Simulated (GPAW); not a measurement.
# Cost against accuracy in the optics of PtS2

Settings are changed, step by step, from a base run on PtS2.

Method: DFT, PBE, plane-wave PAW (GPAW data sets), scalar-relativistic, RPA, optical limit, in GPAW 26.7.0.

This is a report of a sequence of runs, with most program output left out.

### Step 1. Starting point

The structure is trigonal, space group P-3m1 (No. 164). Conventional cell: a = 3.543 Å, b = 3.543 Å, c = 5.039 Å, α = 90.00°, β = 90.00°, γ = 120.00°. Pt has 6 S at 2.34 Å nearest. Nearest to S lie 3 Pt at 2.34 Å. Farther neighbours and most contacts between anions are not listed.

Structure file:

```xyz
3
Lattice="3.5432 0.0000 0.0000 -1.7716 3.0685 0.0000 0.0000 0.0000 5.0388" Properties=species:S:1:pos:R:3 pbc="T T T"
Pt    0.0000    0.0000    0.0000
S     1.7716    1.0228    3.8950
S     0.0000    2.0457    1.1438
```

### Step 2. Bands for the response

The response needs many more empty bands than the density does.

This step: DFT, PBE, plane-wave PAW (GPAW data sets), scalar-relativistic, bands at fixed density (GPAW 26.7.0).

nscf.py reads:

```python
from ase.dft.bandgap import bandgap
from gpaw import GPAW, FermiDirac

calc = GPAW('gs.gpw').fixed_density(kpts={'size': (15, 15, 9), 'gamma': True}, nbands=61, convergence={'bands': 55},
                                    occupations=FermiDirac(0.001), txt='nscf.txt')
print('gap (eV)', bandgap(calc, output=None)[0])
print('direct gap (eV)', bandgap(calc, direct=True, output=None)[0])
print('top band over the Fermi level (eV)', min(calc.get_eigenvalues(kpt=k)[54] for k in range(len(calc.get_ibz_k_points()))) - calc.get_fermi_level())
calc.write('full.gpw', mode='all')
```

Command:

```
$ OMP_NUM_THREADS=1 python nscf.py
```

The job ended after 5.3 min (1 thread of Arm Neoverse V2, shared host; peak memory 0.51 GiB).

This step gave:

| Item | Value |
| --- | --- |
| gap on the k-mesh | 0.7801 eV |
| direct gap on the mesh | 0.9547 eV |

### Step 3. Dielectric function, RPA

Local fields let the induced charge screen the field inside the cell, which as a rule lowers ε, most along directions where the density is uneven.

This step: DFT, PBE, plane-wave PAW (GPAW data sets), scalar-relativistic, RPA, optical limit (GPAW 26.7.0).

df.py reads:

```python
from gpaw.response.df import DielectricFunction

df = DielectricFunction('full.gpw', frequencies={'type': 'nonlinear', 'domega0': 0.03, 'omega2': 8},
                        ecut=50,
                        eta=0.15,
                        nbands=55,
                        txt='df.txt')
for direction in ['x', 'z']:
    df.get_dielectric_function(xc='RPA', direction=direction, filename=f'df_{direction}.csv')
```

Command:

```
$ OMP_NUM_THREADS=1 python df.py
```

Run time: 44 s. Hardware: 1 thread; peak memory 0.29 GiB.

This step gave:

| Item | Value |
| --- | --- |
| electronic dielectric constant ε∞, mean over x, y and z (by symmetry where fewer were run) | 14.22 |

Sum at mesh points, not converged in k; values under the direct gap are tails of Lorentzian lines. Im ε against photon energy; read off at these points:

```
photon energy (eV)  E ∥ x  E ∥ z
              0.00      0      0
              0.50  0.485  0.419
              1.00   2.06   2.97
              1.50   10.0   6.88
              1.63   13.9   7.76
              2.00   16.1   5.81
              2.50   18.3   4.93
              3.00   15.2   5.87
              3.50   14.0   5.56
              4.00   10.0   2.69
              4.50   6.77   1.83
              5.00   4.46   1.22
              5.50   4.23   1.50
              6.00   4.67   3.31
              6.50   4.79   3.50
              6.87   5.81   3.67
              7.00   6.23   3.57
              7.50   6.50   3.05
              7.85   7.20   3.12
              8.00   7.11   2.95
              8.50   5.92   2.82
              9.00   4.12   3.14
              9.50   2.66   3.29
             10.00   2.21   2.94
             10.50   2.35   3.26
             11.00   2.46   3.01
             11.50   2.61   3.16
             12.00   2.90   3.53
             12.50   3.12   3.15
             13.00   2.77   2.93
             13.50   2.30   2.55
```

### Step 4. Scissors of 0.4 eV

The gap is opened by hand; the transitions move up and the static response falls.

Edit df.py of step 3 so:

```diff
@@ -6,2 +6,3 @@
                         nbands=55,
+                        eshift=0.4,
                         txt='df.txt')
```

Command:

```
$ OMP_NUM_THREADS=1 python df.py
```

The job ended after 45 s (1 thread; peak memory 0.29 GiB).

Numbers from this step:

```
electronic dielectric constant ε∞, mean over x, y and z (by symmetry where fewer were run) : 12.57
main peak of Im epsilon, first axis                                                        : 2.859 eV
```

The runs together, line E ∥ x. Table of Im ε, E ∥ x by photon energy; read off at these points:

```csv
photon energy (eV),base run,scissors of 0.4 eV
0.00,0,0
0.50,0.485,0.259
1.00,2.06,0.739
1.50,10.0,2.89
2.00,16.1,13.2
2.50,18.3,16.7
2.86,16.1,18.5
3.00,15.2,17.8
3.50,14.0,15.4
4.00,10.0,13.2
4.50,6.77,9.36
5.00,4.46,6.35
5.50,4.23,4.29
6.00,4.67,4.36
6.50,4.79,4.42
7.00,6.23,5.08
7.50,6.50,6.62
7.85,7.20,6.46
8.00,7.11,6.82
8.50,5.92,6.93
9.00,4.12,5.67
9.50,2.66,3.69
10.00,2.21,2.45
10.50,2.35,2.18
11.00,2.46,2.43
11.50,2.61,2.51
12.00,2.90,2.65
12.50,3.12,2.95
13.00,2.77,3.15
13.50,2.30,2.66
```

ε∞ goes from 14.2 to 12.6, at about the same cost with the bands' step included (this step alone took 45 s, against 44 s).

### Step 5. Scissors of 0.8 eV

A scissors shift moves all empty bands up rigidly, as a cheap stand-in for the quasiparticle correction.

Edit df.py of step 4 so:

```diff
@@ -6,3 +6,3 @@
                         nbands=55,
-                        eshift=0.4,
+                        eshift=0.8,
                         txt='df.txt')
```

Command:

```
$ OMP_NUM_THREADS=1 python df.py
```

The job ended after 45 s (1 thread; peak memory 0.29 GiB).

Read-outs, printed or worked out from the files:

| Quantity | Value |
| --- | --- |
| electronic dielectric constant ε∞, mean over x, y and z (by symmetry where fewer were run) | 11.35 |
| main peak of Im epsilon, first axis | 3.259 eV |

The runs together, line E ∥ x. Table of Im ε, E ∥ x by photon energy; read off at these points:

```csv
photon energy (eV),base run,scissors of 0.8 eV
0.00,0,0
0.50,0.485,0.161
1.00,2.06,0.397
1.50,10.0,0.980
2.00,16.1,4.07
2.50,18.3,15.2
3.00,15.2,17.8
3.26,15.2,18.6
3.50,14.0,17.3
4.00,10.0,15.5
4.50,6.77,12.5
5.00,4.46,8.71
5.50,4.23,5.82
6.00,4.67,4.21
6.50,4.79,4.49
7.00,6.23,4.39
7.50,6.50,5.36
7.85,7.20,6.49
8.00,7.11,6.62
8.50,5.92,7.13
9.00,4.12,6.66
9.50,2.66,5.35
10.00,2.21,3.33
10.50,2.35,2.33
11.00,2.46,2.19
11.50,2.61,2.45
12.00,2.90,2.53
12.50,3.12,2.74
13.00,2.77,3.00
13.50,2.30,3.10
```

ε∞ goes from 14.2 to 11.4, at about the same cost with the bands' step included (this step alone took 45 s, against 44 s).

The most distinct maxima of the Im ε, E ∥ x (base run) lie at 2.47 and 7.85 eV, the highest at 2.47 eV. 

### Step 6. Scissors of 1.2 eV

Edit df.py of step 5 so:

```diff
@@ -6,3 +6,3 @@
                         nbands=55,
-                        eshift=0.8,
+                        eshift=1.2,
                         txt='df.txt')
```

Command:

```
$ OMP_NUM_THREADS=1 python df.py
```

It took 44 s on 1 thread; peak memory 0.29 GiB.

Read-outs, printed or worked out from the files:

| Item | Value |
| --- | --- |
| electronic dielectric constant ε∞, mean over x, y and z (by symmetry where fewer were run) | 10.41 |
| main peak of Im epsilon, first axis | 3.656 eV |

The runs together, line E ∥ x. Im ε, E ∥ x against photon energy; read off at these points:

```
photon energy (eV)  base run  scissors of 1.2 eV
              0.00         0                   0
              0.50     0.485               0.109
              1.00      2.06               0.251
              1.50      10.0               0.506
              2.00      16.1                1.28
              2.50      18.3                5.54
              3.00      15.2                16.1
              3.50      14.0                18.4
              3.64      12.8                18.6
              4.00      10.0                16.8
              4.50      6.77                15.2
              5.00      4.46                11.8
              5.50      4.23                8.01
              6.00      4.67                5.31
              6.50      4.79                4.14
              7.00      6.23                4.69
              7.50      6.50                4.53
              7.85      7.20                5.25
              8.00      7.11                5.67
              8.50      5.92                6.51
              9.00      4.12                7.23
              9.50      2.66                6.43
             10.00      2.21                4.98
             10.50      2.35                3.07
             11.00      2.46                2.29
             11.50      2.61                2.25
             12.00      2.90                2.43
             12.50      3.12                2.54
             13.00      2.77                2.83
             13.50      2.30                3.02
```

ε∞ goes from 14.2 to 10.4, at about the same cost with the bands' step included (this step alone took 44 s, against 44 s).

The most distinct maxima of the Im ε, E ∥ x (base run) lie at 2.47 and 7.85 eV, the highest at 2.47 eV. 

### Step 7. Scissors of 1.6 eV

Edit df.py of step 6 so:

```diff
@@ -6,3 +6,3 @@
                         nbands=55,
-                        eshift=1.2,
+                        eshift=1.6,
                         txt='df.txt')
```

Command:

```
$ OMP_NUM_THREADS=1 python df.py
```

It took 43 s on 1 thread; peak memory 0.29 GiB.

Numbers from this step:

```
electronic dielectric constant ε∞, mean over x, y and z (by symmetry where fewer were run) : 9.646
main peak of Im epsilon, first axis                                                        : 4.058 eV
```

The runs together, line E ∥ x. Table of Im ε, E ∥ x by photon energy; read off at these points:

| photon energy (eV) | base run | scissors of 1.6 eV |
| --- | --- | --- |
| 0.00 | 0 | 0 |
| 0.50 | 0.485 | 0.0776 |
| 1.00 | 2.06 | 0.173 |
| 1.50 | 10.0 | 0.319 |
| 2.00 | 16.1 | 0.612 |
| 2.50 | 18.3 | 1.71 |
| 3.00 | 15.2 | 7.45 |
| 3.50 | 14.0 | 16.1 |
| 4.00 | 10.0 | 18.5 |
| 4.07 | 9.52 | 18.6 |
| 4.50 | 6.77 | 15.9 |
| 5.00 | 4.46 | 14.8 |
| 5.50 | 4.23 | 11.0 |
| 6.00 | 4.67 | 7.34 |
| 6.50 | 4.79 | 4.88 |
| 7.00 | 6.23 | 4.16 |
| 7.50 | 6.50 | 4.85 |
| 7.85 | 7.20 | 4.47 |
| 8.00 | 7.11 | 4.68 |
| 8.50 | 5.92 | 5.94 |
| 9.00 | 4.12 | 6.48 |
| 9.50 | 2.66 | 7.24 |
| 10.00 | 2.21 | 6.19 |
| 10.50 | 2.35 | 4.59 |
| 11.00 | 2.46 | 2.88 |
| 11.50 | 2.61 | 2.26 |
| 12.00 | 2.90 | 2.31 |
| 12.50 | 3.12 | 2.43 |
| 13.00 | 2.77 | 2.59 |
| 13.50 | 2.30 | 2.89 |

ε∞ goes from 14.2 to 9.65, at about the same cost with the bands' step included (this step alone took 43 s, against 44 s).

The most distinct maxima of the Im ε, E ∥ x (base run) lie at 2.47 and 7.85 eV, the highest at 2.47 eV. 

### Step 8. Scissors of 2 eV

Edit df.py of step 7 so:

```diff
@@ -6,3 +6,3 @@
                         nbands=55,
-                        eshift=1.6,
+                        eshift=2.0,
                         txt='df.txt')
```

Command:

```
$ OMP_NUM_THREADS=1 python df.py
```

Wall time 42 s (1 thread); peak memory 0.29 GiB.

Read-outs, printed or worked out from the files:

```
electronic dielectric constant ε∞, mean over x, y and z (by symmetry where fewer were run) : 9.015
main peak of Im epsilon, first axis                                                        : 4.458 eV
```

The runs together, line E ∥ x. The Im ε, E ∥ x by photon energy; read off at these points:

```
photon energy (eV)  base run  scissors of 2 eV
              0.00         0                 0
              0.50     0.485            0.0578
              1.00      2.06             0.126
              1.50      10.0             0.221
              2.00      16.1             0.379
              2.50      18.3             0.730
              3.00      15.2              2.25
              3.50      14.0              10.3
              4.00      10.0              16.4
              4.50      6.77              18.6
              5.00      4.46              15.5
              5.50      4.23              14.3
              6.00      4.67              10.2
              6.50      4.79              6.89
              7.00      6.23              4.55
              7.50      6.50              4.30
              7.85      7.20              4.81
              8.00      7.11              4.73
              8.50      5.92              4.86
              9.00      4.12              6.30
              9.50      2.66              6.58
             10.00      2.21              7.16
             10.50      2.35              5.98
             11.00      2.46              4.16
             11.50      2.61              2.68
             12.00      2.90              2.23
             12.50      3.12              2.38
             13.00      2.77              2.49
             13.50      2.30              2.63
```

ε∞ goes from 14.2 to 9.01, at about the same cost with the bands' step included (this step alone took 42 s, against 44 s).

The most distinct maxima of the Im ε, E ∥ x (base run) lie at 2.47 and 7.85 eV, the highest at 2.47 eV. 

### Step 9. The ladder

Times include the step that made the bands; memory is that of the last step alone.

Times are for 1 thread of Arm Neoverse V2, shared host. Results by setting:

```csv
no.,run,"electronic dielectric constant ε∞, mean over x, y and z (by symmetry where fewer were run)",time,memory (GiB)
1,"dielectric function, RPA",14.22,6.1 min,0.29
2,scissors of 0.4 eV,12.57,6.1 min,0.29
3,scissors of 0.8 eV,11.35,6.1 min,0.29
4,scissors of 1.2 eV,10.41,6.1 min,0.29
5,scissors of 1.6 eV,9.646,6 min,0.29
6,scissors of 2 eV,9.015,6 min,0.29
```

### Step 10. Results

| Property | Result |
| --- | --- |
| electronic dielectric constant ε∞, mean over x, y and z (by symmetry where fewer were run) (RPA) | 14.2 |

ε∞ moves most in “scissors of 2 eV” (-37 %), “scissors of 1.6 eV” (-32 %) and “scissors of 1.2 eV” (-27 %). On the mesh the gap is 0.78 eV and the least direct gap 0.95 eV, so on this mesh the band edges lie at different points. Across the runs of step 9 the electronic dielectric constant ε∞, mean over x, y and z (by symmetry where fewer were run) runs from 9.01 (scissors of 2 eV) to 14.2 (dielectric function, RPA). Excitons and phonon-assisted transitions are missing; PBE gaps are as a rule too small, which pulls the onset down and ε∞ up. Spin-orbit coupling is left out although heavy atoms are present. In this version of GPAW the matrix elements of the optical limit are incomplete, which can lower ε − 1 by up to a tenth where first-row anions or d states rule, and shift it by more in d metals. In the base run the sum runs over mesh points 0.14 Å⁻¹ apart with no interpolation, so peaks are partly noise of the mesh; over so small a direct gap single mesh points weigh heavily, so ε∞, n and their changes from run to run can be far off.

[Machine, clock and banner lines and Python warnings are left out of the logs.]

[Logs are printed without paths, hosts, clocks, repeated set-up lines and the standing remarks that a program may print on its own settings, such as how far it seeks lower states.]

[Hosts, paths, dates, database ids (printed as entryN), source tags and the programs' standing remarks are cut or masked in the printed files.]
